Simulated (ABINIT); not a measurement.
# A GW chain in ABINIT: BaF2 (Frankdicksonite)

How does a plane-wave GW calculation on BaF2 (Frankdicksonite) run from the first input to the gap?

Calculated with ABINIT 10.8.3; LDA and many-body steps on it, plane waves.

Most raw output is cut from this account.

## 1. Starting point

It takes space group Fm-3m (No. 225, cubic). The conventional cell has a = 6.200 Å, b = 6.200 Å, c = 6.200 Å, α = 90.00°, β = 90.00°, γ = 90.00°. Nearest to Ba lie 8 F at 2.68 Å. Nearest to F lie 4 Ba at 2.68 Å. Farther neighbours and most contacts between anions are not listed.

The cell and positions come from the Crystallography Open Database and are kept as given unless a step says otherwise. Spin-orbit coupling is left out unless a step names it.

## 2. Ground state

This step: ABINIT 10.8.3; DFT, LDA, plane waves, norm-conserving pseudopotentials.

The ground-state density comes first.

Input file run.abi:

```
acell 3*1.0 Angstrom
rprim 
  0.000000000000 3.100050000000 3.100050000000
  3.100050000000 0.000000000000 3.100050000000
  3.100050000000 3.100050000000 0.000000000000
ntypat 2
znucl 56 9
natom 3
typat 1 2 2
xred 
  0.000000000000 0.000000000000 0.000000000000
  0.250000000000 0.250000000000 0.250000000000
  0.750000000000 0.750000000000 0.750000000000
pp_dirpath "pseudos"
pseudos "Ba.upf, F.upf"
ecut 36
ngkpt 6 6 6
nshiftk 1
shiftk 0 0 0
kptopt 1
chksymbreak 0
nband 17
occopt 1
tolvrs 1e-10
nstep 60
prtwf 0
optforces 0
optstress 0
indata_prefix "in"
outdata_prefix "out"
tmpdata_prefix "tmp"
```

Launch:

```console
$ OMP_NUM_THREADS=1 mpirun -n 4 abinit run.abi > log
```

The job ended after 9.5 s (4 MPI ranks of Arm Neoverse V2, shared host; peak memory 0.34 GiB; 38 s of CPU time).

This step gave:

- total energy: -2111.0973 eV
- gap: 6.451 eV
- k of the valence top: -0.1667, 0.1667, 0
- k of the conduction bottom: 0, 0, 0
- least direct gap: 6.526 eV

The gap is indirect, with the least direct gap 0.07 eV higher.

## 3. Bands along the symmetry lines

Levels along a band path, at the cheap level, show where the edges lie and whether the meshes to come will hold them.

Input file run.abi:

```
acell 3*1.0 Angstrom
rprim 
  0.000000000000 3.100050000000 3.100050000000
  3.100050000000 0.000000000000 3.100050000000
  3.100050000000 3.100050000000 0.000000000000
ntypat 2
znucl 56 9
natom 3
typat 1 2 2
xred 
  0.000000000000 0.000000000000 0.000000000000
  0.250000000000 0.250000000000 0.250000000000
  0.750000000000 0.750000000000 0.750000000000
pp_dirpath "pseudos"
pseudos "Ba.upf, F.upf"
ecut 36
iscf -2
irdden 1
kptopt 0
nkpt 50
kpt 
  0.00000000 0.00000000 0.00000000
  0.06250000 0.00000000 0.06250000
  0.12500000 0.00000000 0.12500000
  0.18750000 0.00000000 0.18750000
  0.25000000 0.00000000 0.25000000
  0.31250000 0.00000000 0.31250000
  0.37500000 0.00000000 0.37500000
  0.43750000 0.00000000 0.43750000
  0.50000000 0.00000000 0.50000000
  0.51562500 0.03125000 0.51562500
  0.53125000 0.06250000 0.53125000
  0.54687500 0.09375000 0.54687500
  0.56250000 0.12500000 0.56250000
  0.57812500 0.15625000 0.57812500
  0.59375000 0.18750000 0.59375000
  0.60937500 0.21875000 0.60937500
  0.62500000 0.25000000 0.62500000
  0.37500000 0.37500000 0.75000000
  0.32812500 0.32812500 0.65625000
  0.28125000 0.28125000 0.56250000
  0.23437500 0.23437500 0.46875000
  0.18750000 0.18750000 0.37500000
  0.14062500 0.14062500 0.28125000
  0.09375000 0.09375000 0.18750000
  0.04687500 0.04687500 0.09375000
  0.00000000 0.00000000 0.00000000
  0.06250000 0.06250000 0.06250000
  0.12500000 0.12500000 0.12500000
  0.18750000 0.18750000 0.18750000
  0.25000000 0.25000000 0.25000000
  0.31250000 0.31250000 0.31250000
  0.37500000 0.37500000 0.37500000
  0.43750000 0.43750000 0.43750000
  0.50000000 0.50000000 0.50000000
  0.50000000 0.46875000 0.53125000
  0.50000000 0.43750000 0.56250000
  0.50000000 0.40625000 0.59375000
  0.50000000 0.37500000 0.62500000
  0.50000000 0.34375000 0.65625000
  0.50000000 0.31250000 0.68750000
  0.50000000 0.28125000 0.71875000
  0.50000000 0.25000000 0.75000000
  0.50000000 0.21875000 0.71875000
  0.50000000 0.18750000 0.68750000
  0.50000000 0.15625000 0.65625000
  0.50000000 0.12500000 0.62500000
  0.50000000 0.09375000 0.59375000
  0.50000000 0.06250000 0.56250000
  0.50000000 0.03125000 0.53125000
  0.50000000 0.00000000 0.50000000
istwfk *1
nband 19
nbdbuf 2
tolwfr 1e-08
nstep 40
prtwf 0
prtvol 0
indata_prefix "in"
outdata_prefix "out"
tmpdata_prefix "tmp"
```

Wall time 13 s (4 MPI ranks); peak memory 0.32 GiB.

This step gave:

```
gap                        : 6.430 eV
k of the valence top       : 0.2344, 0.2344, 0.4688
k of the conduction bottom : 0, 0, 0
least direct gap           : 6.526 eV
```

The gap is 6.430 eV, −0.021 eV from the run before at this level.

Electronic bands along the path, in eV, zero at the top of the highest filled band:

| point | band 9 | band 10 | band 11 | band 12 | band 13 | band 14 | band 15 | band 16 |
| --- | --- | --- | --- | --- | --- | --- | --- | --- |
| Γ | -1.53 | -0.10 | -0.10 | -0.10 | 6.43 | 9.15 | 9.15 | 11.37 |
| halfway | -0.91 | -0.90 | -0.05 | -0.05 | 7.62 | 9.02 | 9.79 | 10.18 |
| X | -0.37 | -0.33 | -0.33 | -0.15 | 7.05 | 8.95 | 10.72 | 12.01 |
| halfway | -0.40 | -0.34 | -0.31 | -0.17 | 7.12 | 9.06 | 10.44 | 11.31 |
| U | -0.55 | -0.36 | -0.22 | -0.18 | 7.33 | 9.31 | 9.90 | 10.61 |
| jump to K | -0.55 | -0.36 | -0.22 | -0.18 | 7.33 | 9.31 | 9.90 | 10.61 |
| halfway | -0.81 | -0.66 | -0.28 | -0.01 | 7.89 | 8.98 | 9.27 | 10.47 |
| Γ | -1.53 | -0.10 | -0.10 | -0.10 | 6.43 | 9.15 | 9.15 | 11.37 |
| halfway | -0.96 | -0.44 | -0.16 | -0.16 | 7.61 | 9.11 | 9.11 | 10.73 |
| L | -0.69 | -0.37 | -0.18 | -0.18 | 9.00 | 9.12 | 9.12 | 9.37 |
| halfway | -0.84 | -0.32 | -0.24 | -0.10 | 7.80 | 9.38 | 9.46 | 10.18 |
| W | -0.36 | -0.36 | -0.32 | -0.21 | 7.34 | 9.76 | 9.82 | 9.82 |
| halfway | -0.37 | -0.35 | -0.34 | -0.18 | 7.18 | 9.17 | 10.23 | 10.88 |
| X | -0.37 | -0.33 | -0.33 | -0.15 | 7.05 | 8.95 | 10.72 | 12.01 |

## 4. Empty states on the mesh, 4×4×4 mesh, 50 bands

The sums over transitions need many empty states on a uniform mesh; this step solves for them.

Input file run.abi:

```
acell 3*1.0 Angstrom
rprim 
  0.000000000000 3.100050000000 3.100050000000
  3.100050000000 0.000000000000 3.100050000000
  3.100050000000 3.100050000000 0.000000000000
ntypat 2
znucl 56 9
natom 3
typat 1 2 2
xred 
  0.000000000000 0.000000000000 0.000000000000
  0.250000000000 0.250000000000 0.250000000000
  0.750000000000 0.750000000000 0.750000000000
pp_dirpath "pseudos"
pseudos "Ba.upf, F.upf"
ecut 36
ngkpt 4 4 4
nshiftk 1
shiftk 0 0 0
kptopt 1
chksymbreak 0
iscf -2
irdden 1
istwfk *1
nband 50
nbdbuf 4
tolwfr 1e-09
nstep 60
prtvol 0
indata_prefix "in"
outdata_prefix "out"
tmpdata_prefix "tmp"
```

Wall time 8.5 s (4 MPI ranks); peak memory 0.29 GiB; 34 s of CPU time.

This step gave:

| Item | Value |
| --- | --- |
| gap | 6.433 eV |
| k of the valence top | -0.25, 0.25, 0 |
| k of the conduction bottom | 0, 0, 0 |
| least direct gap | 6.526 eV |
| k points computed | 8 |
| lowest point of the top converged band, above the valence top | 36.98 eV |

On this mesh the gap is 6.433 eV.

## 5. Screening, 4×4×4 mesh, 46 bands, screening to 87.1 eV

The RPA dielectric matrix is built and inverted for each q.

This step: RPA screening on LDA, plane waves, norm-conserving pseudopotentials.

run.abi, as its differences from that of step 4:

```diff
@@ -21,10 +21,11 @@
 chksymbreak 0
-iscf -2
-irdden 1
 istwfk *1
-nband 50
-nbdbuf 4
-tolwfr 1e-09
-nstep 60
-prtvol 0
+occopt 1
+irdwfk 1
+optdriver 3
+nband 46
+ecuteps 3.2
+inclvkb 2
+awtr 1
+symchi 1
 indata_prefix "in"
```

The job ended after 9 s (4 MPI ranks; peak memory 0.69 GiB; 36 s of CPU time).

Numbers from this step:

```
ε∞ with local fields, on this mesh, along the program's q direction : 2.301
the same without local fields                                       : 2.544
plasma frequency                                                    : 23.57 eV
plane waves in the screening matrix                                 : 113
```

Local fields lower ε∞ by 10 %.

## 6. Self-energy, 4×4×4 mesh, 46 bands, screening to 87.1 eV

The self-energy is evaluated for the states that the input lists, and the levels follow from it, in one-shot runs by the linearised quasiparticle equation.

This step: G0W0 on LDA, plane waves, norm-conserving pseudopotentials.

run.abi, as its differences from that of step 5:

```diff
@@ -24,8 +24,17 @@
 irdwfk 1
-optdriver 3
+optdriver 4
 nband 46
+gwcalctyp 0
+ecutsigx 36
+symsigma 1
+nkptgw 2
+kptgw 
+  -0.2500000000 0.2500000000 0.0000000000
+  0.0000000000 0.0000000000 0.0000000000
+bdgw 
+  11 14
+  10 15
 ecuteps 3.2
-inclvkb 2
-awtr 1
-symchi 1
+irdscr 1
+ppmodel 1
 indata_prefix "in"
```

Elapsed: 4 s, on 4 MPI ranks; peak memory 0.65 GiB; 16 s of CPU time.

Numbers from this step:

- G0W0 gap on the points computed: 9.768 eV
- starting gap on the mesh: 6.433 eV
- k of the valence top: -0.25, 0.25, 0
- k of the conduction bottom: 0, 0, 0
- Z at the valence top: 0.795
- Z at the conduction bottom: 0.89
- least direct G0W0 gap on the computed points: 9.886 eV

The gap on the mesh goes from 6.43 eV to 9.77 eV, a correction of +3.34 eV.

Limits: finite bands, cutoff and mesh; no spin-orbit coupling. v1 is the top filled band, c1 the lowest empty one. The levels before and after the correction (eV, zero at the valence-band top of each column):

|  | conduction bottom | valence top |
| --- | --- | --- |
| Kohn-Sham | 6.43 | 0.00 |
| G0W0 | 9.77 | 0.00 |

|  | level | energy (eV) |
| --- | --- | --- |
| Kohn-Sham | (-0.25 0.25 0) v2 | -0.335 |
| Kohn-Sham | (-0.25 0.25 0) v1 | 0.000 |
| Kohn-Sham | (-0.25 0.25 0) c1 | 7.953 |
| Kohn-Sham | (-0.25 0.25 0) c2 | 9.116 |
| Kohn-Sham | Γ v3-v1 | -0.093 |
| Kohn-Sham | Γ c1 | 6.433 |
| Kohn-Sham | Γ c2-c3 | 9.151 |
| G0W0 | (-0.25 0.25 0) v2 | -0.372 |
| G0W0 | (-0.25 0.25 0) v1 | 0.000 |
| G0W0 | (-0.25 0.25 0) c1 | 11.505 |
| G0W0 | (-0.25 0.25 0) c2 | 13.114 |
| G0W0 | Γ v3-v1 | -0.118 |
| G0W0 | Γ c1 | 9.768 |
| G0W0 | Γ c2-c3 | 13.208 |

## 7. Where the time went

Times are wall times on 4 MPI ranks of Arm Neoverse V2, shared host, good to a factor of about two.

| step | time | share | memory (GiB) |
| --- | --- | --- | --- |
| ground state | 9.5 s | 22 % | 0.34 |
| bands along the symmetry lines | 13 s | 30 % | 0.32 |
| empty states on the mesh | 8.5 s | 19 % | 0.29 |
| screening | 9 s | 20 % | 0.69 |
| self-energy | 4 s | 9 % | 0.65 |

## 8. Outcome

```json
{
 "LDA gap": "6.43 eV, indirect",
 "G0W0 gap on the mesh": "9.77 eV",
 "GW settings": "4×4×4 mesh, 46 bands, screening to 87.1 eV, Godby-Needs plasmon pole",
 "known limits": "not at the basis limit; no spin-orbit coupling"
}
```

What this shows: G0W0 moves the gap on the mesh from 6.43 eV to 9.77 eV (+3.34 eV), with Z of 0.80 and 0.89 at the edges. Local fields lower the RPA ε∞ on this mesh from 2.54 to 2.30. Only 2 of the mesh's irreducible points were corrected, so a valley elsewhere could overtake. Bands and cutoff are finite, so the gap is not at the basis limit. The miss can reach some tenths of an eV and take either sign; the mesh is an error of its own. In the G0W0 run levels were corrected at 2 k points alone, so a gap called «on the mesh» is the least over those, and an edge elsewhere would be missed. The many-body steps are scalar-relativistic: spin-orbit coupling is not in them.

[Paths, hosts, dates, memory and timing lines, banners, echoed tables and standing remarks are left out of the program output.]

[Logs are printed without paths, hosts, clocks, repeated set-up lines and the standing remarks that a program may print on its own settings, such as how far it seeks lower states.]

[Runs of the session that timed out or met a known fault of the program may be left out.]

[Hosts, paths, dates, database ids (printed as entryN), source tags and the programs' standing remarks are cut or masked in the printed files.]

[G0W0 gaps are taken among the corrected bands and points alone; a level outside them can change the order at an edge.]

[Where the unnamed code stands beside ABINIT at settings called matched, ABINIT's density can come from a denser mesh and the files from another edition; pairs whose starting gaps differed by over 0.03 eV were left out, so agreement reads better than it is.]
